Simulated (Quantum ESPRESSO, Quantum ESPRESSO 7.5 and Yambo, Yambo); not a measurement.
## A GW chain in Yambo: Ta2O5 (Pmmm)

Aim: the G0W0 gap of Ta2O5 (Pmmm) on PBE, step by step.

Method: PBE and many-body steps on it, plane waves, in Quantum ESPRESSO 7.5 and Yambo 5.3.0.

This is a report of a sequence of runs, with most program output left out.

## (1) The structure

It takes space group Pmmm (No. 47, orthorhombic). Conventional cell: a = 3.677 Å, b = 3.897 Å, c = 6.217 Å, α = 90.00°, β = 90.00°, γ = 90.00°. Nearest to Ta lie 6 O at 1.95 to 2.16 Å. Ta has 6 O at 1.84 to 1.98 Å nearest. Nearest to O lie 3 Ta at 1.98 to 2.16 Å. Nearest to O lie 2 Ta at 1.95 Å. O has 2 Ta at 1.84 Å nearest. O has 2 Ta at 1.95 Å nearest. Farther neighbours and most contacts between anions are not listed.

The cell and positions come from the Crystallography Open Database and are kept as given unless a step says otherwise. Spin-orbit coupling is left out unless a step names it.

## (2) Ground state

This step: Quantum ESPRESSO 7.5; DFT, PBE, plane waves, norm-conserving pseudopotentials.

The ground-state density comes first.

pw.in

```
&control
  calculation = 'scf'
  prefix = 'x'
  outdir = 'o'
  pseudo_dir = 'pseudo'
/
&system
  ibrav = 0
  nat = 7
  ntyp = 2
  ecutwfc = 72.0
  nbnd = 35
  force_symmorphic = .true.
/
&electrons
  conv_thr = 1e-10
  electron_maxstep = 80
  mixing_beta = 0.5
/
ATOMIC_SPECIES
  Ta 180.95 Ta.upf
  O 15.999 O.upf
CELL_PARAMETERS angstrom
  3.6770000000 0.0000000000 0.0000000000
  0.0000000000 3.8970000000 0.0000000000
  0.0000000000 0.0000000000 6.2170000000
ATOMIC_POSITIONS crystal
  Ta 0.5000000000 0.0000000000 0.5000000000
  Ta 0.0000000000 0.0000000000 0.0000000000
  O 0.0000000000 0.0000000000 0.3190000000
  O 0.0000000000 0.0000000000 0.6810000000
  O 0.5000000000 0.5000000000 0.5000000000
  O 0.5000000000 0.0000000000 0.0000000000
  O 0.0000000000 0.5000000000 0.0000000000
K_POINTS automatic
  6 6 4 0 0 0
```

Run with:

```bash
$ OMP_NUM_THREADS=1 mpirun -n 4 pw.x -nk 4 -in pw.in > pw.out
```

It took 64 s on 4 MPI ranks of Arm Neoverse V1, shared host; peak memory 0.51 GiB; 4.3 min of CPU time.

This step gave:

```
total energy               : -5799.8652 eV
gap                        : 0.2222 eV
k of the valence top       : -0.5, -0.5, -0.5
k of the conduction bottom : -0.5, 0, 0
least direct gap           : 0.4001 eV
```

The gap is indirect, with the least direct gap 0.18 eV higher.

## (3) Bands along the symmetry lines

The cheap functional maps the bands first; the places of the edges decide which points the dearer methods must see.

pw.in

```
&control
  calculation = 'bands'
  prefix = 'x'
  outdir = 'o'
  pseudo_dir = 'pseudo'
/
&system
  ibrav = 0
  nat = 7
  ntyp = 2
  ecutwfc = 72.0
  nbnd = 34
  force_symmorphic = .true.
/
&electrons
  conv_thr = 1e-9
  electron_maxstep = 80
  diago_full_acc = .true.
  diago_thr_init = 5e-6
/
ATOMIC_SPECIES
  Ta 180.95 Ta.upf
  O 15.999 O.upf
CELL_PARAMETERS angstrom
  3.6770000000 0.0000000000 0.0000000000
  0.0000000000 3.8970000000 0.0000000000
  0.0000000000 0.0000000000 6.2170000000
ATOMIC_POSITIONS crystal
  Ta 0.5000000000 0.0000000000 0.5000000000
  Ta 0.0000000000 0.0000000000 0.0000000000
  O 0.0000000000 0.0000000000 0.3190000000
  O 0.0000000000 0.0000000000 0.6810000000
  O 0.5000000000 0.5000000000 0.5000000000
  O 0.5000000000 0.0000000000 0.0000000000
  O 0.0000000000 0.5000000000 0.0000000000
K_POINTS crystal
  100
  0.00000000 0.00000000 0.00000000 1
  0.06250000 0.00000000 0.00000000 1
  0.12500000 0.00000000 0.00000000 1
  0.18750000 0.00000000 0.00000000 1
  0.25000000 0.00000000 0.00000000 1
  0.31250000 0.00000000 0.00000000 1
  0.37500000 0.00000000 0.00000000 1
  0.43750000 0.00000000 0.00000000 1
  0.50000000 0.00000000 0.00000000 1
  0.50000000 0.06250000 0.00000000 1
  0.50000000 0.12500000 0.00000000 1
  0.50000000 0.18750000 0.00000000 1
  0.50000000 0.25000000 0.00000000 1
  0.50000000 0.31250000 0.00000000 1
  0.50000000 0.37500000 0.00000000 1
  0.50000000 0.43750000 0.00000000 1
  0.50000000 0.50000000 0.00000000 1
  0.43750000 0.50000000 0.00000000 1
  0.37500000 0.50000000 0.00000000 1
  0.31250000 0.50000000 0.00000000 1
  0.25000000 0.50000000 0.00000000 1
  0.18750000 0.50000000 0.00000000 1
  0.12500000 0.50000000 0.00000000 1
  0.06250000 0.50000000 0.00000000 1
  0.00000000 0.50000000 0.00000000 1
  0.00000000 0.43750000 0.00000000 1
  0.00000000 0.37500000 0.00000000 1
  0.00000000 0.31250000 0.00000000 1
  0.00000000 0.25000000 0.00000000 1
  0.00000000 0.18750000 0.00000000 1
  0.00000000 0.12500000 0.00000000 1
  0.00000000 0.06250000 0.00000000 1
  0.00000000 0.00000000 0.00000000 1
  0.00000000 0.00000000 0.06250000 1
  0.00000000 0.00000000 0.12500000 1
  0.00000000 0.00000000 0.18750000 1
  0.00000000 0.00000000 0.25000000 1
  0.00000000 0.00000000 0.31250000 1
  0.00000000 0.00000000 0.37500000 1
  0.00000000 0.00000000 0.43750000 1
  0.00000000 0.00000000 0.50000000 1
  0.06250000 0.00000000 0.50000000 1
  0.12500000 0.00000000 0.50000000 1
  0.18750000 0.00000000 0.50000000 1
  0.25000000 0.00000000 0.50000000 1
  0.31250000 0.00000000 0.50000000 1
  0.37500000 0.00000000 0.50000000 1
  0.43750000 0.00000000 0.50000000 1
  0.50000000 0.00000000 0.50000000 1
  0.50000000 0.06250000 0.50000000 1
  0.50000000 0.12500000 0.50000000 1
  0.50000000 0.18750000 0.50000000 1
  0.50000000 0.25000000 0.50000000 1
  0.50000000 0.31250000 0.50000000 1
  0.50000000 0.37500000 0.50000000 1
  0.50000000 0.43750000 0.50000000 1
  0.50000000 0.50000000 0.50000000 1
  0.43750000 0.50000000 0.50000000 1
  0.37500000 0.50000000 0.50000000 1
  0.31250000 0.50000000 0.50000000 1
  0.25000000 0.50000000 0.50000000 1
  0.18750000 0.50000000 0.50000000 1
  0.12500000 0.50000000 0.50000000 1
  0.06250000 0.50000000 0.50000000 1
  0.00000000 0.50000000 0.50000000 1
  0.00000000 0.43750000 0.50000000 1
  0.00000000 0.37500000 0.50000000 1
  0.00000000 0.31250000 0.50000000 1
  0.00000000 0.25000000 0.50000000 1
  0.00000000 0.18750000 0.50000000 1
  0.00000000 0.12500000 0.50000000 1
  0.00000000 0.06250000 0.50000000 1
  0.00000000 0.00000000 0.50000000 1
  0.50000000 0.00000000 0.00000000 1
  0.50000000 0.00000000 0.06250000 1
  0.50000000 0.00000000 0.12500000 1
  0.50000000 0.00000000 0.18750000 1
  0.50000000 0.00000000 0.25000000 1
  0.50000000 0.00000000 0.31250000 1
  0.50000000 0.00000000 0.37500000 1
  0.50000000 0.00000000 0.43750000 1
  0.50000000 0.00000000 0.50000000 1
  0.00000000 0.50000000 0.00000000 1
  0.00000000 0.50000000 0.06250000 1
  0.00000000 0.50000000 0.12500000 1
  0.00000000 0.50000000 0.18750000 1
  0.00000000 0.50000000 0.25000000 1
  0.00000000 0.50000000 0.31250000 1
  0.00000000 0.50000000 0.37500000 1
  0.00000000 0.50000000 0.43750000 1
  0.00000000 0.50000000 0.50000000 1
  0.50000000 0.50000000 0.00000000 1
  0.50000000 0.50000000 0.06250000 1
  0.50000000 0.50000000 0.12500000 1
  0.50000000 0.50000000 0.18750000 1
  0.50000000 0.50000000 0.25000000 1
  0.50000000 0.50000000 0.31250000 1
  0.50000000 0.50000000 0.37500000 1
  0.50000000 0.50000000 0.43750000 1
  0.50000000 0.50000000 0.50000000 1
```

Wall time 23 s (4 MPI ranks); peak memory 0.33 GiB.

This step gave:

* gap: 0.2222 eV
* k of the valence top: 0.5, 0.5, 0.4375
* k of the conduction bottom: 0.5, 0, 0
* least direct gap: 0.4001 eV

The gap is 0.222 eV, as in the run before at this level.

Electronic bands along the path, in eV, zero at the top of the highest filled band:

```tsv
point	band 25	band 26	band 27	band 28	band 29	band 30	band 31	band 32
Γ	-1.60	-0.93	-0.87	-0.66	0.37	0.78	1.14	2.23
halfway	-2.07	-1.18	-1.15	-0.98	0.70	0.72	1.65	3.70
X	-2.20	-1.52	-1.24	-1.16	0.22	0.35	2.35	3.32
halfway	-2.32	-2.05	-0.90	-0.60	0.38	1.87	3.14	3.31
S	-2.33	-1.76	-0.85	0.00	0.40	3.29	3.34	4.23
halfway	-2.26	-1.83	-0.83	-0.57	0.80	3.49	3.90	3.92
Y	-2.44	-1.80	-1.41	-0.81	0.61	2.29	3.67	3.71
halfway	-2.11	-1.51	-1.44	-1.01	0.51	2.26	2.33	2.44
Γ	-1.60	-0.93	-0.87	-0.66	0.37	0.78	1.14	2.23
halfway	-2.04	-1.17	-0.88	-0.66	0.79	0.81	1.27	2.42
Z	-2.09	-1.26	-0.89	-0.66	0.80	1.25	1.43	2.41
halfway	-2.47	-1.24	-1.15	-1.11	0.91	1.17	1.26	3.75
U	-2.44	-1.42	-1.14	-1.10	0.29	0.85	1.46	3.09
halfway	-2.70	-2.35	-1.33	-0.57	0.89	1.91	2.90	3.12
R	-3.21	-2.57	-0.92	0.00	0.93	3.16	3.33	4.14
halfway	-2.79	-2.18	-1.10	-0.57	1.37	3.51	3.88	4.04
T	-2.45	-1.85	-1.83	-1.35	1.44	3.06	3.67	3.73
halfway	-2.17	-1.95	-1.53	-1.24	1.36	2.31	2.45	3.06
Z	-2.09	-1.26	-0.89	-0.66	0.80	1.25	1.43	2.41
jump to X	-2.20	-1.52	-1.24	-1.16	0.22	0.35	2.35	3.32
halfway	-2.46	-1.46	-1.19	-1.16	0.26	0.61	1.88	3.19
U	-2.44	-1.42	-1.14	-1.10	0.29	0.85	1.46	3.09
jump to Y	-2.44	-1.80	-1.41	-0.81	0.61	2.29	3.67	3.71
halfway	-2.37	-2.29	-1.83	-0.99	1.02	2.65	3.67	3.72
T	-2.45	-1.85	-1.83	-1.35	1.44	3.06	3.67	3.73
jump to S	-2.33	-1.76	-0.85	0.00	0.40	3.29	3.34	4.23
```

## (4) Empty states on the mesh, 4×4×2 mesh, 89 bands

The sums over transitions need many empty states on a uniform mesh; this step solves for them.

pw.in

```
&control
  calculation = 'nscf'
  prefix = 'x'
  outdir = 'o'
  pseudo_dir = 'pseudo'
/
&system
  ibrav = 0
  nat = 7
  ntyp = 2
  ecutwfc = 72.0
  nbnd = 89
  force_symmorphic = .true.
/
&electrons
  conv_thr = 1e-9
  electron_maxstep = 80
  diago_full_acc = .true.
  diago_thr_init = 5e-6
/
ATOMIC_SPECIES
  Ta 180.95 Ta.upf
  O 15.999 O.upf
CELL_PARAMETERS angstrom
  3.6770000000 0.0000000000 0.0000000000
  0.0000000000 3.8970000000 0.0000000000
  0.0000000000 0.0000000000 6.2170000000
ATOMIC_POSITIONS crystal
  Ta 0.5000000000 0.0000000000 0.5000000000
  Ta 0.0000000000 0.0000000000 0.0000000000
  O 0.0000000000 0.0000000000 0.3190000000
  O 0.0000000000 0.0000000000 0.6810000000
  O 0.5000000000 0.5000000000 0.5000000000
  O 0.5000000000 0.0000000000 0.0000000000
  O 0.0000000000 0.5000000000 0.0000000000
K_POINTS automatic
  4 4 2 0 0 0
```

Run time: 22 s. Hardware: 4 MPI ranks; peak memory 0.44 GiB; 86 s of CPU time.

Numbers from this step:

```
gap                                                           : 0.2222 eV
k of the valence top                                          : -0.5, -0.5, -0.5
k of the conduction bottom                                    : -0.5, 0, 0
least direct gap                                              : 0.4001 eV
k points computed                                             : 18
lowest point of the top converged band, above the valence top : 36.83 eV
```

On this mesh the gap is 0.222 eV.

## (5) Conversion and set-up

This step: Yambo 5.3.0; conversion and set-up on PBE, plane waves, norm-conserving pseudopotentials.

The states are converted to the many-body program's format and the q mesh is built.

Run with:

```bash
$ (cd o/x.save; p2y > p2y.log; mv SAVE ../..); yambo > setup.log
```

## (6) Screening and self-energy, 4×4×2 mesh, 89 bands, screening to 81.6 eV

Now the one-shot GW correction: screening in the RPA, then the self-energy of the levels asked for.

This step: G0W0 on PBE, plane waves, norm-conserving pseudopotentials.

gw1.in

```
HF_and_locXC
gw0
dyson
ppa
em1d
rim_cut
RandQpts= 1000000
RandGvec= 1 RL
EXXRLvcs= 72 Ry
VXCRLvcs= 288 Ry
Chimod= "HARTREE"
% BndsRnXp
 1 | 89 |
%
NGsBlkXp= 6 Ry
% LongDrXp
 1 | 1 | 1 |
%
% GbndRnge
 1 | 89 |
%
DysSolver= "n"
ExtendOut
PPAPntXp= 27.21138 eV
% QPkrange
 1 | 18 | 22 | 33 |
%
```

Run with:

```bash
$ OMP_NUM_THREADS=1 mpirun -n 4 yambo -F gw1.in -J gw1 -C gw1 > gw1.log
```

This step gave:

```
G0W0 gap on the mesh                         : 1.267 eV
starting gap on the mesh                     : 0.2222 eV
k of the valence top                         : -0.5, -0.5, -0.5
k of the conduction bottom                   : 0, 0, 0
least direct G0W0 gap on the computed points : 1.518 eV
Z at the valence top                         : 0.7705
Z at the conduction bottom                   : 0.8137
```

The gap on the mesh goes from 0.22 eV to 1.27 eV, a correction of +1.04 eV.

Limits: finite bands, cutoff and mesh; model gap, bands may invert with spin-orbit coupling; no spin-orbit coupling; coarse k mesh. v1 is the top filled band, c1 the lowest empty one. Levels before and after the correction, in eV, zero at the valence-band top of each column:

```tsv
	conduction bottom	valence top
Kohn-Sham	0.22	0.00
G0W0	1.27	0.00
```

```tsv
	level	energy (eV)
Kohn-Sham	Γ v3	-0.925
Kohn-Sham	Γ v2	-0.870
Kohn-Sham	Γ v1	-0.655
Kohn-Sham	Γ c1	0.371
Kohn-Sham	Γ c2	0.780
Kohn-Sham	Γ c3	1.140
Kohn-Sham	(-0.5 -0.5 -0.5) v3	-2.568
Kohn-Sham	(-0.5 -0.5 -0.5) v2	-0.923
Kohn-Sham	(-0.5 -0.5 -0.5) v1	0.000
Kohn-Sham	(-0.5 -0.5 -0.5) c1	0.930
Kohn-Sham	(-0.5 -0.5 -0.5) c2	3.160
Kohn-Sham	(-0.5 -0.5 -0.5) c3	3.326
G0W0	Γ v3	-1.015
G0W0	Γ v2	-0.922
G0W0	Γ v1	-0.770
G0W0	Γ c1	1.267
G0W0	Γ c2	1.983
G0W0	Γ c3	2.384
G0W0	(-0.5 -0.5 -0.5) v3	-2.865
G0W0	(-0.5 -0.5 -0.5) v2	-0.937
G0W0	(-0.5 -0.5 -0.5) v1	0.000
G0W0	(-0.5 -0.5 -0.5) c1	2.138
G0W0	(-0.5 -0.5 -0.5) c2	4.650
G0W0	(-0.5 -0.5 -0.5) c3	4.875
```

## (7) Where the time went

Times are wall times on the hardware named with each run, good to a factor of about two.

```tsv
step	time	memory (GiB)
ground state	64 s	0.51
bands along the symmetry lines	23 s	0.33
empty states on the mesh	22 s	0.44
```

## (8) What came out

```json
{"PBE gap": "0.22 eV, indirect", "G0W0 gap on the mesh": "1.27 eV", "GW settings": "4×4×2 mesh, 89 bands, screening to 81.6 eV, Godby-Needs plasmon pole", "known limits": "not at the basis limit; no spin-orbit coupling; coarse k mesh"}
```

**Reading.** G0W0 moves the gap on the mesh from 0.22 eV to 1.27 eV (+1.04 eV), with Z of 0.77 and 0.81 at the edges. The dearest step here is «screening and self-energy». Bands and cutoff are finite, so the gap is not at the basis limit. The miss can reach some tenths of an eV and take either sign; the mesh is an error of its own. The 4×4×2 mesh is coarse for this cell, which bears on the long-range parts of exchange and screening. The many-body steps are scalar-relativistic: spin-orbit coupling is not in them.

[Paths, hosts, dates, memory and timing lines, banners, echoed tables and standing remarks are left out of the program output.]

[Logs are printed without paths, hosts, clocks, repeated set-up lines and the standing remarks that a program may print on its own settings, such as how far it seeks lower states.]

[Runs of the session that timed out or met a known fault of the program may be left out.]

[Hosts, paths, dates, database ids (printed as entryN), source tags and the programs' standing remarks are cut or masked in the printed files.]
